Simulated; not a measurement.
# Monolayer HgBr2: surface electronic structure, part 3 of 3

Wanted: the bands by layer, the work function or ionisation potential, and valence spectra of monolayer HgBr2.

DFT, r2SCAN, plane-wave PAW, default files, scalar-relativistic (the session's first sound run).

So far, gap on the k-mesh (eV): step 2 (the crystal that the slab is cut from) 2.98.

## 4. Bands by layer (continued)

Regions along c: top from 10.4 to 14.8 Å, middle from 8.3 to 9.9 Å.

States with weight above 0.08 nearest the zero at S of the zone, within the window kept, -6.3 to 6.3 eV (levels that the program groups as degenerate share a row):

| E (eV) | weight, total | weight, top | weight, middle |
| --- | --- | --- | --- |
| -5.54 | 1.00 | 0.04 | 0.81 |
| -5.15 | 1.00 | 0.01 | 0.93 |
| -5.13 | 1.00 | 0.01 | 0.90 |
| -3.27 | 1.00 | 0.17 | 0.51 |
| -2.33 | 1.00 | 0.34 | 0.15 |
| -1.94 | 1.00 | 0.30 | 0.22 |
| -0.65 | 1.00 | 0.36 | 0.10 |
| -0.49 | 1.00 | 0.31 | 0.20 |
| -0.08 | 1.00 | 0.36 | 0.16 |
| 3.60 | 1.00 | 0.24 | 0.36 |

States with weight above 0.08 nearest the zero at Γ of the zone, within the window kept, -6.3 to 6.3 eV (levels that the program groups as degenerate share a row):

| E (eV) | weight, total | weight, top | weight, middle |
| --- | --- | --- | --- |
| -5.24 | 1.00 | 0.01 | 0.89 |
| -5.17 | 1.00 | 0.01 | 0.94 |
| -3.18 | 1.00 | 0.17 | 0.48 |
| -1.56 | 1.00 | 0.33 | 0.16 |
| -0.58 | 1.00 | 0.35 | 0.12 |
| -0.47 | 1.00 | 0.40 | 0.05 |
| -0.27 | 1.00 | 0.37 | 0.12 |
| 0.00 | 1.00 | 0.34 | 0.18 |
| 3.29 | 1.00 | 0.24 | 0.32 |
| 5.65 | 1.00 | 0.28 | 0.22 |

States with weight above 0.08 nearest the zero at N of the zone, within the window kept, -6.3 to 6.3 eV (levels that the program groups as degenerate share a row):

| E (eV) | weight, total | weight, top | weight, middle |
| --- | --- | --- | --- |
| -5.56 | 1.00 | 0.03 | 0.85 |
| -5.25 | 1.00 | 0.01 | 0.88 |
| -5.14 | 1.00 | 0.00 | 0.96 |
| -3.33 | 1.00 | 0.15 | 0.56 |
| -2.54 | 1.00 | 0.34 | 0.15 |
| -1.60 | 1.00 | 0.30 | 0.23 |
| -1.58 | 1.00 | 0.35 | 0.14 |
| -0.46 | 1.00 | 0.38 | 0.11 |
| -0.18 | 1.00 | 0.26 | 0.27 |
| 3.45 | 1.00 | 0.26 | 0.36 |

States with weight above 0.08 nearest the zero at P of the zone, within the window kept, -6.3 to 6.3 eV (levels that the program groups as degenerate share a row):

| E (eV) | weight, total | weight, top | weight, middle |
| --- | --- | --- | --- |
| -5.56 | 1.00 | 0.03 | 0.85 |
| -5.25 | 1.00 | 0.01 | 0.88 |
| -5.14 | 1.00 | 0.00 | 0.96 |
| -3.33 | 1.00 | 0.15 | 0.56 |
| -2.54 | 1.00 | 0.34 | 0.15 |
| -1.60 | 1.00 | 0.30 | 0.23 |
| -1.58 | 1.00 | 0.35 | 0.14 |
| -0.46 | 1.00 | 0.38 | 0.11 |
| -0.18 | 1.00 | 0.26 | 0.27 |
| 3.45 | 1.00 | 0.26 | 0.36 |

The largest force component on a free atom is 0.027 eV/Å, so the atoms are at rest for these settings too.

## 5. With spin–orbit coupling

This step: DFT, r2SCAN, plane-wave PAW, default files, with spin-orbit coupling.

Spin–orbit coupling splits and shifts levels of heavy atoms, so the bands are solved again with spinors.

input.yaml reads:

```yaml
crystal:
  lattice:
    - [4.1135625679, 0.0, 0.0]
    - [1.510176373, 3.8263251721, 0.0]
    - [0.0, 0.0, 18.2599788]
  atoms:
    - { symbol: Br, position: [0.4384888966, 0.4384888966, 0.5906635181] }
    - { symbol: Hg, position: [0.1685626256, 0.1685626256, 0.4999603738] }
    - { symbol: Br, position: [0.8985484778, 0.8985484778, 0.4092736221] }
kpoints:
  mp_grid: { grid: [8, 8, 1] }
  band_path:
    path:
      - [[0.5, 0.0, 0.0], [0.0, 0.0, 0.0], [0.5, 0.5, 0.0]]
      - [[0.5, -0.5, 0.0], [0.0, 0.0, 0.0]]
    npoints: 20
scf:
  occupations: { method: fermi_dirac, width: 0.02 }
  n_extra_bands: 16
hamiltonian:
  xc: r2scan
  pseudopotentials: { kind: paw_fr }
output:
  forces: true
  write_potential: true
  volumetric_format: []
  fatbands: true
magnetization:
  noncollinear: true
  spin_orbit: true
```

On the command line:

```bash
dft run input.yaml --threads 2 --pin off --max-ram 4096MiB --backend cpu --events-out ev --progress --plain --runs-dir out
```

Numbers of over 12 decimals in the logs are rounded to 6 here.

Output:

```text
[...]
non-collinear run that drives no moment, with spin-orbit: no starting moment large enough to seed its density (crystal.atoms[].spin), no starting occupations that ask for one, no magnetisation constraint and no magnetic field, so the semilocal B_xc is pinned to zero
Crystal: 3 atoms, lattice volume = 287.409 Å³
Basis set: ecut = 500 eV, 7311 PW (Γ), exchange–correlation on 128×128×540 points (64 copies of the dense FFT grid, shifted against one another)
Bands: 50, of which v1, the nominal top of the filled ones, is band 34 counted from 1 (33 counted from 0)
Symmetry: 2 space group operations + 2 with time reversal
[...]
k-points: 21 of 64 (time reversal used)
Projection manifold: j_resolved (fully-relativistic pseudo-atomic orbitals)
[...]
SCF iter   1: F=—  HF=-19383.891433 eV  |F-HF|=—  |Δ(HF+E_count)|=         —  Δρ=1.85e-2  dr2=2.01e0  dr2_τ=2.80e-2  dr2_m=0.00e0 (ungated)  ethr=3.10e-3  |M|=0.00e0 ∫|m|=0.00e0 μB  |m|>n=0.0e0 m-floor=0.0e0 τ_xc=0.0e0  β_m=0.30  ⟨swp⟩=10.0  Hψ=6092  notcnv=0  defer=68
[...]
spin=Noncollinear: Resta preconditioning applied to the charge; magnetization (m_x, m_y, m_z) channels mix plain (no charge-response kernel on spin).
SCF iter   2: F=—  HF=-19383.483045 eV  |F-HF|=—  |Δ(HF+E_count)|=   4.08e-1  Δρ=1.04e-2  dr2=3.77e-1  dr2_τ=4.92e-3  dr2_m=0.00e0 (ungated)  ethr=3.10e-3  |M|=0.00e0 ∫|m|=0.00e0 μB  |m|>n=0.0e0 m-floor=0.0e0 τ_xc=0.0e0  β_m=0.41  ⟨swp⟩=3.0  Hψ=1616  notcnv=0  defer=238
[...]
SCF iter   9: F=-19383.429126 eV  HF=-19383.429126 eV  |F-HF|=9.82e-10  |Δ(HF+E_count)|=   1.77e-9  Δρ=1.11e-6  dr2=6.54e-9  dr2_τ=1.40e-10  dr2_m=0.00e0 (ungated)  ethr=2.94e-10  |M|=0.00e0 ∫|m|=0.00e0 μB  |m|>n=0.0e0 m-floor=0.0e0 τ_xc=0.0e0  ⟨swp⟩=12.0  Hψ=6829  notcnv=0
SCF 1 converged in 9 iterations: F = -19383.429126 eV  dr2 = 6.54e-9
[...]
SCF converged after 9 iterations
Magnetization: |M| = 0.0000 μB,  M = (+0.0000, +0.0000, +0.0000) μB
Absolute magnetization: 0.0000 μB (∫|m|)
  site 0: m = (+0.0000, +0.0000, +0.0000) μB, |m| = 0.0000 μB  (R = 1.02 Å)
  site 1: m = (+0.0000, +0.0000, +0.0000) μB, |m| = 0.0000 μB  (R = 1.02 Å)
  site 2: m = (+0.0000, +0.0000, +0.0000) μB, |m| = 0.0000 μB  (R = 1.02 Å)
Free energy (F): -19383.429126 eV
[...]
Internal energy: -19383.429126 eV  (E = F + TS)
E sigma→0 (E₀):  -19383.429126 eV
Fermi energy:    -2.093588 eV
[...]
--- Forces (eV/Å), atoms counted from 1 ---
  atom   1  Br    -0.01423100    -0.00968260    -0.02995115
  atom   2  Hg    -0.00127029    -0.00086429    -0.00087291
  atom   3  Br     0.01549010     0.01053928     0.03085010
  max |Σ_I F_I| component: 2.60e-5 eV/Å
--- Band table (eV; the first three rows and the last of 21) ---
  k-point 0: bands = [... 30 lower, -4.1145, -4.1145, -3.7072, -3.7072, -0.4815, -0.4815, 1.7112, 1.7112, ... 12 higher]
  k-point 1: bands = [... 30 lower, -4.2055, -4.2052, -3.7984, -3.7984, -0.3090, -0.3090, 2.0548, 2.0549, ... 12 higher]
  k-point 2: bands = [... 30 lower, -4.2841, -4.2838, -3.8267, -3.8267, -0.0864, -0.0864, 2.3416, 2.3418, ... 12 higher]
  k-point 20: bands = [... 30 lower, -4.2924, -4.2924, -3.8900, -3.8900, -0.3256, -0.3256, 2.2851, 2.2851, ... 12 higher]
```

Elapsed: 4.8 min, on 2 threads of Arm Neoverse V1, shared host; peak memory 1.8 GiB; 9.5 min of CPU time.

This step gave:

```yaml
free_energy: -19383.4291 eV
fermi_energy: -2.094 eV
gap_on_the_k_mesh: 3.226 eV
gap_on_the_path: 3.226 eV
least_direct_gap_on_the_path: 3.226 eV
valence_top_on_path: 0 eV
ionisation_potential_upper_face: 7.281 eV
upper_vacuum_level_less_the_lowest_empty_level_kohn_sham_affinity: 4.056 eV
ionisation_potential_lower_face: 7.281 eV
```

The electronic bands at the labelled points (eV, zero at the valence-band maximum; v1 is the highest filled band, c1 the lowest empty one):

| point | v4 | v3 | v2 | v1 |
| --- | --- | --- | --- | --- |
| S | -0.60 | -0.60 | -0.10 | -0.10 |
| halfway | -0.58 | -0.58 | -0.12 | -0.12 |
| Γ | -0.41 | -0.41 | 0.00 | 0.00 |
| halfway | -0.68 | -0.68 | -0.39 | -0.39 |
| N | -0.58 | -0.58 | -0.18 | -0.18 |
| jump to P | -0.58 | -0.58 | -0.18 | -0.18 |
| halfway | -0.66 | -0.66 | -0.54 | -0.54 |
| Γ | -0.41 | -0.41 | 0.00 | 0.00 |

Side by side:

| quantity | this run | base run | difference |
| --- | --- | --- | --- |
| ionisation potential, upper face (eV) | 7.2812 | 7.3745 | -0.0933 |
| upper vacuum level less the lowest empty level (Kohn–Sham affinity) (eV) | 4.0556 | 4.08 | -0.0244 |
| gap on the k-mesh (eV) | 3.2256 | 3.2945 | -0.0689 |

The two runs differ clearly in the gap on the k-mesh: 3.23 eV against 3.29 eV.

## 6. A slab without images along the normal

This step: DFT, r2SCAN, plane-wave PAW, default files, scalar-relativistic.

Cutting the Coulomb interaction along the normal removes the images by another route.

input.yaml reads:

```yaml
crystal:
  lattice:
    - [4.1135625679, 0.0, 0.0]
    - [1.510176373, 3.8263251721, 0.0]
    - [0.0, 0.0, 18.2599788]
  atoms:
    - { symbol: Br, position: [0.4384888966, 0.4384888966, 0.5906635181] }
    - { symbol: Hg, position: [0.1685626256, 0.1685626256, 0.4999603738] }
    - { symbol: Br, position: [0.8985484778, 0.8985484778, 0.4092736221] }
  periodic: [true, true, false]
kpoints:
  mp_grid: { grid: [8, 8, 1] }
scf:
  occupations: { method: fermi_dirac, width: 0.02 }
  n_extra_bands: 8
hamiltonian:
  xc: r2scan
  pseudopotentials: { kind: paw }
output:
  forces: true
  write_potential: true
  volumetric_format: []
  dos:
    projected: true
    de: 0.05
    e_range: [-30, 12]
    method: { smearing: { sigma: 0.12, scheme: gaussian } }
```

Output:

```text
Warning: crystal.periodic: the lattice vector that does not repeat stood 0.000° off the slab's normal, 18.260 Å along it as the deck builds it. The run solves the slab on a vector along the normal, 30.424 Å long, with every atom where it was (on the deck's vector they left 14.95 Å outside them, and the widest stretch free of ions among them is 1.66 Å). A fractional position that the run reports is one of the run's ce [...]
crystal.periodic: the lattice vector that does not repeat stood 0.000° off the slab's normal, 18.260 Å along it as the deck builds it. The run solves the slab on a vector along the normal, 30.424 Å long, with every atom where it was (on the deck's vector they left 14.95 Å outside them, and the widest stretch free of ions among them is 1.66 Å). A fractional position that the run reports is one of the run's cell, which [...]
[...]
Crystal: 3 atoms, lattice volume = 478.874 Å³
Basis set: ecut = 500 eV, 12175 PW (Γ), exchange–correlation on 128×128×900 points (64 copies of the dense FFT grid, shifted against one another)
Bands: 25, of which v1, the nominal top of the filled ones, is band 17 counted from 1 (16 counted from 0)
Symmetry: 2 space group operations
[...]
k-points: 21 of 64 (time reversal used)
[...]
SCF iter   1: F=—  HF=-19415.189188 eV  |F-HF|=—  |Δ(HF+E_count)|=         —  Δρ=2.37e-3  dr2=2.20e-2  dr2_τ=3.66e-2  ethr=1.77e-3  ⟨swp⟩=15.4  Hψ=4528  notcnv=0  defer=2
[...]
SCF iter   8: F=-19415.198019 eV  HF=-19415.198019 eV  |F-HF|=1.68e-9  |Δ(HF+E_count)|=   1.98e-8  Δρ=8.99e-7  dr2=4.49e-9  dr2_τ=1.39e-10  ethr=2.94e-10  ⟨swp⟩=25.4  Hψ=5280  notcnv=0
SCF 1 converged in 8 iterations: F = -19415.198019 eV  dr2 = 4.49e-9
[...]
SCF converged after 8 iterations
Free energy (F): -19415.198019 eV
[...]
Internal energy: -19415.198019 eV  (E = F + TS)
E sigma→0 (E₀):  -19415.198019 eV
Fermi energy:    -5.724815 eV
[...]
--- Forces (eV/Å), atoms counted from 1 ---
  atom   1  Br     0.02720501     0.01850996     0.01628623
  atom   2  Hg    -0.00128539    -0.00087457    -0.00093953
  atom   3  Br    -0.02591948    -0.01763531    -0.01533784
  max |Σ_I F_I| component: 8.85e-6 eV/Å
--- Band table (eV; the first three rows and the last of 21) ---
  k-point 0: bands = [... 13 lower, -7.9559, -7.8436, -7.6448, -7.3744, -4.0798, -1.7241 (-1.7241°), -0.0852 (-0.0852°), 0.0020 (-0.0391°), ... 4 higher]
  k-point 1: bands = [... 13 lower, -7.9951, -7.9329, -7.8672, -7.4432, -3.9063, -1.3440 (-1.3440°), -0.3169 (-0.3171°), 0.1479 (0.1131°), ... 4 higher]
  k-point 2: bands = [... 13 lower, -8.6701, -8.0060, -7.9066, -7.4636, -3.6823, -1.0261 (-1.0260°), -0.3065 (-0.3065°), 0.6038 (0.5751°), ... 4 higher]
  k-point 20: bands = [... 13 lower, -8.9716, -8.9535, -7.8327, -7.5524, -3.9228, -1.1794, 0.5124, 0.8268, ... 4 higher]
  ° read free of the cell's end (the report's vacuum.weakly_bound_levels)
```

Wall time 38 s (2 threads); peak memory 1.5 GiB.

This step gave:

* free energy: -19415.1980 eV
* Fermi energy: -5.725 eV
* gap on the k-mesh: 3.295 eV
* ionisation potential, upper face: 7.375 eV
* upper vacuum level less the lowest empty level (Kohn–Sham affinity): 4.08 eV
* ionisation potential, lower face: 7.374 eV

From the valence-band maximum. Table of planar mean, electrostatic potential by z:

| z (Å) | planar mean, electrostatic potential (eV) |
| --- | --- |
| 0 | 7.37 |
| 1 | 7.37 |
| 2 | 7.37 |
| 3 | 7.37 |
| 4 | 7.37 |
| 5 | 7.36 |
| 6 | 7.07 |
| 7 | -0.0450 |
| 8 | -1.07 |
| 9 | -3.76 |
| 10 | 0.621 |
| 11 | -3.01 |
| 12 | 6.65 |
| 13 | 7.35 |
| 14 | 7.37 |
| 15 | 7.37 |
| 16 | 7.37 |
| 17 | 7.37 |
| 18 | 7.37 |
| 19 | 7.37 |
| 20 | 7.37 |
| 21 | 7.37 |
| 22 | 7.37 |
| 23 | 7.37 |
| 24 | 7.37 |
| 25 | 7.37 |
| 26 | 7.37 |
| 27 | 7.37 |
| 28 | 7.37 |
| 29 | 7.37 |
| 30 | 7.37 |

The two runs compared:

| quantity | this run | base run | difference |
| --- | --- | --- | --- |
| gap on the k-mesh (eV) | 3.2946 | 3.2945 | 2.5e-5 |

The ionisation potential, upper vacuum level less the lowest empty level (Kohn–Sham affinity) and gap on the k-mesh move by 0.00 eV at most against the base run, and the converged energy is the same to the last digits.

## 7. Spin texture

This step: DFT, r2SCAN, plane-wave PAW, default files, with spin-orbit coupling.

Spinor states on a small grid round the zone centre. With an inversion centre and no moments every level is a pair of opposite spins, so no net spin is expected.

input.yaml reads:

```yaml
crystal:
  lattice:
    - [4.1135625679, 0.0, 0.0]
    - [1.510176373, 3.8263251721, 0.0]
    - [0.0, 0.0, 18.2599788]
  atoms:
    - { symbol: Br, position: [0.4384888966, 0.4384888966, 0.5906635181] }
    - { symbol: Hg, position: [0.1685626256, 0.1685626256, 0.4999603738] }
    - { symbol: Br, position: [0.8985484778, 0.8985484778, 0.4092736221] }
kpoints:
  mp_grid: { grid: [8, 8, 1] }
  band_path:
    path:
      - [-0.2618775, -0.3397322, 0.0]
      - [-0.1964081, -0.315697, 0.0]
      - [-0.1309388, -0.2916618, 0.0]
      - [-0.0654694, -0.2676266, 0.0]
      - [0.0, -0.2435914, 0.0]
      - [0.0654694, -0.2195562, 0.0]
      # [... 73 more points ...]
      - [0.1964081, 0.315697, 0.0]
      - [0.2618775, 0.3397322, 0.0]
    npoints: 1
scf:
  occupations: { method: fermi_dirac, width: 0.02 }
  n_extra_bands: 16
hamiltonian:
  xc: r2scan
  pseudopotentials: { kind: paw_fr }
output:
  forces: true
  write_potential: true
  volumetric_format: []
  fatbands: true
magnetization:
  noncollinear: true
  spin_orbit: true
```

Output:

```text
[...]
Crystal: 3 atoms, lattice volume = 287.409 Å³
Basis set: ecut = 500 eV, 7311 PW (Γ), exchange–correlation on 128×128×540 points (64 copies of the dense FFT grid, shifted against one another)
Bands: 50, of which v1, the nominal top of the filled ones, is band 34 counted from 1 (33 counted from 0)
Symmetry: 2 space group operations + 2 with time reversal
[...]
k-points: 21 of 64 (time reversal used)
Projection manifold: j_resolved (fully-relativistic pseudo-atomic orbitals)
[...]
SCF iter   1: F=—  HF=-19383.891433 eV  |F-HF|=—  |Δ(HF+E_count)|=         —  Δρ=1.85e-2  dr2=2.01e0  dr2_τ=2.80e-2  dr2_m=0.00e0 (ungated)  ethr=3.10e-3  |M|=0.00e0 ∫|m|=0.00e0 μB  |m|>n=0.0e0 m-floor=0.0e0 τ_xc=0.0e0  β_m=0.30  ⟨swp⟩=10.0  Hψ=6092  notcnv=0  defer=68
[...]
SCF iter   9: F=-19383.429126 eV  HF=-19383.429126 eV  |F-HF|=9.82e-10  |Δ(HF+E_count)|=   1.77e-9  Δρ=1.11e-6  dr2=6.54e-9  dr2_τ=1.40e-10  dr2_m=0.00e0 (ungated)  ethr=2.94e-10  |M|=0.00e0 ∫|m|=0.00e0 μB  |m|>n=0.0e0 m-floor=0.0e0 τ_xc=0.0e0  ⟨swp⟩=12.0  Hψ=6829  notcnv=0
SCF 1 converged in 9 iterations: F = -19383.429126 eV  dr2 = 6.54e-9
[...]
SCF converged after 9 iterations
Magnetization: |M| = 0.0000 μB,  M = (+0.0000, +0.0000, +0.0000) μB
Absolute magnetization: 0.0000 μB (∫|m|)
  site 0: m = (+0.0000, +0.0000, +0.0000) μB, |m| = 0.0000 μB  (R = 1.02 Å)
  site 1: m = (+0.0000, +0.0000, +0.0000) μB, |m| = 0.0000 μB  (R = 1.02 Å)
  site 2: m = (+0.0000, +0.0000, +0.0000) μB, |m| = 0.0000 μB  (R = 1.02 Å)
Free energy (F): -19383.429126 eV
[...]
Internal energy: -19383.429126 eV  (E = F + TS)
E sigma→0 (E₀):  -19383.429126 eV
Fermi energy:    -2.093588 eV
[...]
--- Forces (eV/Å), atoms counted from 1 ---
  atom   1  Br    -0.01423100    -0.00968260    -0.02995115
  atom   2  Hg    -0.00127029    -0.00086429    -0.00087291
  atom   3  Br     0.01549010     0.01053928     0.03085010
  max |Σ_I F_I| component: 2.60e-5 eV/Å
--- Band table (eV; the first three rows and the last of 21) ---
  k-point 0: bands = [... 30 lower, -4.1145, -4.1145, -3.7072, -3.7072, -0.4815, -0.4815, 1.7112, 1.7112, ... 12 higher]
  k-point 1: bands = [... 30 lower, -4.2055, -4.2052, -3.7984, -3.7984, -0.3090, -0.3090, 2.0548, 2.0549, ... 12 higher]
  k-point 2: bands = [... 30 lower, -4.2841, -4.2838, -3.8267, -3.8267, -0.0864, -0.0864, 2.3416, 2.3418, ... 12 higher]
  k-point 20: bands = [... 30 lower, -4.2924, -4.2924, -3.8900, -3.8900, -0.3256, -0.3256, 2.2851, 2.2851, ... 12 higher]
```

Run time: 5.5 min. Hardware: 2 threads; peak memory 2 GiB.

This step gave:

```
free energy                                                         : -19383.4291 eV
Fermi energy                                                        : -2.094 eV
gap on the k-mesh                                                   : 3.226 eV
ionisation potential, upper face                                    : 7.281 eV
upper vacuum level less the lowest empty level (Kohn–Sham affinity) : 4.056 eV
ionisation potential, lower face                                    : 7.281 eV
```

The spin that the program lists for each member of a degenerate pair is arbitrary, and the pair's sum vanishes, so no texture is drawn.

## 8. Summary of results

```yaml
ionisation_potential: 7.37 eV
electron_affinity_kohn_sham: 4.08 eV
```

In words: The valence top of monolayer HgBr2 lies 7.37 eV below the vacuum and the lowest empty level 4.08 eV without spin–orbit coupling (7.28 and 4.06 eV with it). The gap on the path is direct at Γ. The scalar-relativistic gap is 0.32 eV wider than in the crystal as given, the usual direction, since the bands that disperse along the stacking narrow in few sheets; relaxation of the sheet may add to it. At 1486.7 eV the valence spectrum has its highest listed peaks within 13 eV at 0.5 eV (Br 4p) and 5.4 eV (Hg 5d). The shell named is the one with most of the intensity, cross sections included, not always the one with most states there. With spin-orbit coupling on, the ionisation potential moves from 7.37 to 7.28 eV. With Coulomb interaction cut along the normal, the ionisation potential stays within 0.02 eV. The in-plane lattice is the parent's, not this functional's own, and band edges are sensitive to such strain. Semilocal functionals put filled localised shells such as Hg 5d too near the top of the filled states. The affinity uses the Kohn–Sham gap, which is too small, so the true affinity is lower and the true ionisation potential usually higher.

[Logs are printed without paths, hosts, clocks, repeated set-up lines and the standing remarks that a program may print on its own settings, such as how far it seeks lower states.]

[Hosts, paths, dates, database ids (printed as entryN), source tags and the programs' standing remarks are cut or masked in the printed files.]

[Maps of the electrostatic potential energy from the program leave out the sawtooth potential of an applied field or a dipole correction, so their vacuum need not be flat; work functions include it.]
